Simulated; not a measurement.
# Charge state 0 of Zr_Al in AlN (P6_3mc), part 2 of 2

How does the lattice of AlN (P6_3mc) respond to Zr_Al at charge 0, and which states lie at the filling edge? The model is a cell of 72 host atoms with 1 Al taken out and 1 Zr put in.

Plane-wave PAW DFT, r2SCAN; relaxation and single points of a defect supercell.

So far: The starting structure; Relaxing the atoms, r2SCAN.

### 3. Single point on the relaxed structure

Level of this step: plane-wave PAW DFT, r2SCAN; single point of a neutral defect supercell on the structure relaxed with r2SCAN; PAW set soft_1.

The relaxed structure is kept and the sampling changed to a 2×2×2 shifted mesh. This run also reports how far each state near the gap is spread, and the spin density at the nuclei.

The sampling is now a 2×2×2 shifted mesh.

The input, q0_M1.point/input.yaml:

```yaml
crystal:
  checkpoint: "../q0_M1.relax.run"
  host: checkpoint
basis:
  ecutwfc: 500
  xc_grid: 2
hamiltonian:
  xc: r2scan
  pseudopotentials: { kind: paw, paw: { folder: soft_1 } }
kpoints:
  mp_grid: { grid: [2, 2, 2], shift: [0.5, 0.5, 0.5] }
magnetization:
  spin_polarized: true
  initial_magnetization: 1
  spin_locking: { lock_magnetization: hard }
scf:
  occupations: { method: fermi_dirac, width: 0.01 }
  max_iter: 80
output:
  forces: true
  eigenvalues: true
  charged_corrections:
    epsilon: [4.49, 4.49, 4.72]
    static_epsilon: [8.15, 8.15, 9.65]
    defect_position: [0.444444, 0.555556, 0.499602]
  eigenstates: { localisation: true }
  populations: true
  efg: {}
checkpoint:
  read: "../q0_M1.relax.run"
  write: "../q0_M1.point.run"
  compress: false
  write_wavefunctions: false
  write_every: 100000
```

The run is started by

```sh
$ dft run input.yaml --threads 4 --pin off --max-ram 7536MiB --backend cpu --events-out ev --progress --plain --runs-dir out
```

Numbers of over 12 decimals in the logs are rounded to 6 here.

Log:

```text
[...]
crystal.checkpoint: the structure is that of <dir>, a `relax` run, at its step 9: its result, under r2scan at a charge of 0 e; 72 atoms read, 0 with a starting moment; crystal.structure_sha256 for this input is
Zr: output.efg is read without spin–orbit coupling, which moves field gradients at and beside such atoms by some per cent and up to a factor of two; PAW files take it under magnetization.noncollinear and magnetization.spin_orbit
[...]
Crystal: 72 atoms, lattice volume = 748.907 Å³
Basis set: ecut = 500 eV, 18913 PW (Γ), exchange–correlation on 144×144×150 points (8 copies of the dense FFT grid, shifted against one another)
Bands: 221, of which v1, the nominal top of the filled ones, is band 149 counted from 1 (148 counted from 0)
Symmetry: 1 space group operations
[...]
k-points: 4 of 8 (time reversal used)
[...]
Stability of the state it starts from, as read at its close in the collinear treatment: not read, because the mixer in use, unlike msr1, does not test its closes by its own steps (another_mixer); its run was given moments
Starting moments: Σ|m| = 1 μB on 72 of 72 sites; this step starts from the density that it was given
[...]
SCF iter  11: F=-37077.174171 eV  HF=-37077.174171 eV  |F-HF|=4.07e-10  |Δ(HF+E_count)|=  3.06e-10  Δρ=5.87e-7 (↑5.87e-7 ↓4.89e-7)  dr2=5.43e-9  dr2_τ=6.88e-11  dr2_m=2.31e-10  M=1.000 μB ∫|m|=1.103 μB  ethr=9.02e-12  ⟨swp⟩=3.0  Hψ=4174  notcnv=0
SCF 1 converged in 11 iterations: F = -37077.174171 eV  dr2 = 5.43e-9
[...]
this state was not tested for a lower state beside it, because the mixer in use, unlike msr1, does not test its closes by its own steps (another_mixer; see scf.mixing.algorithm and scf.lower_state_search)
SCF converged after 11 iterations
Magnetization: 1.0000 μB (149.0000 up, 148.0000 down)
Absolute magnetization: 1.1089 μB (∫|ρ↑−ρ↓|, with the PAW one-centre terms)
[...]
Per-site moments (μB) at R_I (Å): [(5.9344994649038425e-5, 0.775760), (0.00120768, 0.764462), (0.000273421, 0.778614), [... 69 left out ...]
Free energy (F): -37077.174171 eV
[...]
Internal energy: -37077.174171 eV  (E = F + TS)
E sigma→0 (E₀):  -37077.174171 eV
Fermi energy:    11.611742 (↑ 11.611742, ↓ 9.626439) eV
[...]
--- Forces (eV/Å), atoms counted from 1 ---
  atom   1  Al     0.02973111    -0.00353008    -0.03789359
  atom   2  Al    -0.01355356     0.01589496    -0.02118998
  [... 8 atoms left out ...]
  atom  11  N      0.04616809    -0.08085941     0.09247935
  [... 1 atom left out ...]
  atom  13  Al     0.02620478    -0.00228910    -0.01760793
  [... 20 atoms left out ...]
  atom  34  Zr    -0.14919935     0.15401332    -0.13089036
  atom  35  N      0.11521224    -0.07428394     0.05375434
  atom  36  N     -0.05073977     0.02941795     0.01040579
  atom  37  Al     0.01212619    -0.00470619    -0.03201086
  [... 2 atoms left out ...]
  atom  40  N     -0.02794040     0.01146480     0.04139507
  [... 2 atoms left out ...]
  atom  43  N      0.07277636    -0.06158064     0.05432196
  [... 1 atom left out ...]
  atom  45  Al     0.01376205    -0.02684353    -0.00749970
  [... 20 atoms left out ...]
  atom  66  Al     0.00585332     0.05099648    -0.02947443
  [... 6 atoms left out ...]
  max |Σ_I F_I| component: 1.50e-2 eV/Å
--- PAW observables at the nuclei: V_zz in 10²¹ V/m², potentials from the cell's mean, atoms counted from 1 ---
  [... 20 lines on atoms farther from the defect left out ...]
  atom  11  N  V_zz =    -1.641562   η = 0.3113   by run symmetry: allowed
            electrostatic potential = -517.267898 V   contact ρ = 1411.481290 e/Å³   contact ρ_s (e/Å³): all electrons +0.136718, valence +0.163641
  [... 2 lines on atoms farther from the defect left out ...]
  atom  13  Al V_zz =    -0.938910   η = 0.8470   by run symmetry: allowed
[...]
atom  34  Zr V_zz =    -6.677252   η = 0.9519   by run symmetry: allowed
[...]
atom  35  N  V_zz =    -2.748154   η = 0.0798   by run symmetry: allowed
[...]
atom  36  N  V_zz =    +1.030367   η = 0.1228   by run symmetry: allowed
[...]
atom  37  Al V_zz =    -0.656151   η = 0.5289   by run symmetry: allowed
[...]
atom  40  N  V_zz =    +1.012910   η = 0.2982   by run symmetry: allowed
[...]
atom  43  N  V_zz =    -2.387624   η = 0.1475   by run symmetry: allowed
[...]
atom  45  Al V_zz =    -0.693697   η = 0.7722   by run symmetry: allowed
[...]
atom  66  Al V_zz =    -0.717265   η = 0.2752   by run symmetry: allowed
[...]
--- Band table (eV; the first three rows and the last of 8) ---
[...]
[... further k-points left out ...]
--- Löwdin populations: 72 sites ---
  site symbol       q [e]    m [muB]
     0     Al      1.8614     0.0006
     1     Al      1.8807     0.0107
  [... 8 atoms left out ...]
    10      N      6.0111     0.0353
  [... 1 atom left out ...]
    12     Al      1.8781     0.0112
  [... 20 atoms left out ...]
    33     Zr     10.9283     0.6356
    34      N      5.9583    -0.0095
    35      N      6.0415     0.0002
    36     Al      1.8813     0.0053
  [... 2 atoms left out ...]
    39      N      5.9993     0.0149
  [... 2 atoms left out ...]
    42      N      5.9692    -0.0022
  [... 1 atom left out ...]
    44     Al      1.8821     0.0075
  [... 20 atoms left out ...]
    65     Al      1.9102     0.0568
  [... 6 atoms left out ...]
  spilling = 0.008316 (of n_electrons = 297.000000)
```

The job ended after 3 min (4 threads of Arm Neoverse V2, shared host; peak memory 4.7 GiB).

The column dr2 measures how far the density is from self-consistency, as an energy; F and HF (Harris–Foulkes) agree once it is small.

Under r2SCAN at a 2×2×2 shifted mesh the largest force component on this structure is 0.15 eV/Å, so it isn't at rest in these settings.

From eigenstates.tsv, first k-point; energies on the run's zero. The participation number counts the atoms that a state is spread over, of 72; bands count from 0.

```csv
spin,band,energy (eV),occupation,participation,largest share on,share
down,142,6.686,1.00,21.3,N11,0.16
down,143,6.761,1.00,42.9,N16,0.04
down,144,6.813,1.00,39.5,N27,0.05
down,145,6.869,1.00,32.3,N40,0.09
down,146,6.949,1.00,37.9,N11,0.07
down,147,7.008,1.00,15.8,N35,0.15
down,148,12.300,0.00,5.3,Zr34,0.41
down,149,12.407,0.00,5.4,Zr34,0.41
down,150,12.596,0.00,7.6,Zr34,0.33
down,151,12.856,0.00,8.0,Zr34,0.33
down,152,13.088,0.00,27.8,Zr34,0.14
up,143,6.756,1.00,42.9,N56,0.04
up,144,6.806,1.00,39.2,N27,0.05
up,145,6.859,1.00,31.9,N40,0.09
up,146,6.929,1.00,37.0,N11,0.07
up,147,6.994,1.00,18.7,N43,0.13
up,148,11.166,1.00,4.7,Zr34,0.44
up,149,12.098,0.00,4.4,Zr34,0.46
up,150,12.243,0.00,5.8,Zr34,0.39
up,151,12.604,0.00,6.3,Zr34,0.37
up,152,13.002,0.00,23.3,Zr34,0.16
up,153,13.189,0.00,64.7,N47,0.02
```

Under r2SCAN at the first k-point of a 2×2×2 shifted mesh, the highest filled state is spin up, spread over 5 of 72 atoms, and the lowest empty one, 0.93 eV above it, is spin up, spread over 4 of 72 atoms.

Valence electrons by atom (Löwdin), nearest atoms first, with the excess over far atoms of the same element, which can also hold differences between inequivalent host sites (the log counts sites from 0):

```csv
atom,distance from the centre (Å),electrons,excess
Zr34,0.20,10.928,-
N40,2.03,5.999,-0.073
N11,2.07,6.011,-0.061
N43,2.13,5.969,-0.103
N35,2.14,5.958,-0.114
N36,2.99,6.042,-0.031
Al45,3.09,1.882,0.020
Al13,3.10,1.878,0.016
```

The largest moments in the atoms' spheres: Zr34 0.22, N11 0.02, N40 0.02, N67 0.01, N72 0.01, N64 0.01 μB.

Isotropic hyperfine couplings from the contact spin densities (Fermi contact term with core polarisation, no dipolar part), the largest:

```csv
atom,isotope,distance from the centre (Å),contact spin density (e/Å³),A (MHz)
Al13,27Al,3.10,0.189,32.6
Zr34,91Zr,0.20,-0.367,22.7
Al9,27Al,3.11,0.0897,15.5
Al41,27Al,3.17,0.0775,13.4
Al53,27Al,5.36,0.0659,11.4
Al61,27Al,5.36,0.0582,10.0
N67,14N,3.64,0.164,7.9
Al58,27Al,3.13,0.0447,7.7
Al33,27Al,3.18,0.0438,7.6
N11,14N,2.07,0.137,6.5
```

From the caveats of place-levels on the r2SCAN run of this state at a 2×2×2 shifted mesh, each cut to its opening words:

- charge 0 (1 μB): its displacements don't fall off away from the defect: farther atoms stand 0.016 Å off the host's places
- charge 0 (1 μB): flagged: stability check not made

### 4. Summary of results

| Item | Value |
| --- | --- |
| charge | 0 |
| total moment | 1.00 μB, locked in the input |
| energy gained in the first finished relaxation of this state as set up | 4.51 eV, from the randomly displaced start |
| largest displacement from the ideal sites | 0.25 Å |
| neighbours of Zr34 | N 2.02, N 2.05, N 2.14, N 2.20, N 2.83, Al 3.00, Al 3.02, Al 3.03, Al 3.03, Al 3.05 Å |
| move of Zr34 off its site | 0.20 Å |
| highest filled state at the first k-point | spin up, spread over 5 of 72 atoms |
| lowest empty state at the first k-point | 0.93 eV above it, spin up, spread over 4 of 72 atoms |

In words: At charge 0 the cell relaxes by 4.51 eV from its start (a figure that depends in part on that start) in its first finished relaxation; after the last one (r2SCAN) atoms stand up to 0.25 Å from the ideal sites; at the first k-point the highest filled state is spread over 5 of 72 atoms and the lowest empty one lies 0.93 eV above it. place-levels (r2SCAN) holds charge 0 at 1 μB, and puts (+1/0) at 4.14 eV and (0/−1) at 4.80 eV above the valence top, with a gap of 4.88 eV. The energy fell by 4.513 eV from the randomly displaced start; against the sites as typed, N43 ends farthest off, by 0.25 Å, once the mean shift is taken out. Limits: r2SCAN makes the gap too small and tends to spread out bound carriers; force components of up to 0.15 eV/Å remain in a run at the final settings.

[Logs are printed without paths, hosts, clocks, repeated set-up lines and the standing remarks that a program may print on its own settings, such as how far it seeks lower states.]

[Hosts, paths, dates, database ids (printed as entryN), source tags and the programs' standing remarks are cut or masked in the printed files.]

[A defect's name tells the site on which it was built; relaxed atoms can leave that site.]

[For some hosts the program warned that the k-mesh of the response run may be too coarse for force constants and the static dielectric constant; such warnings are not shown here.]
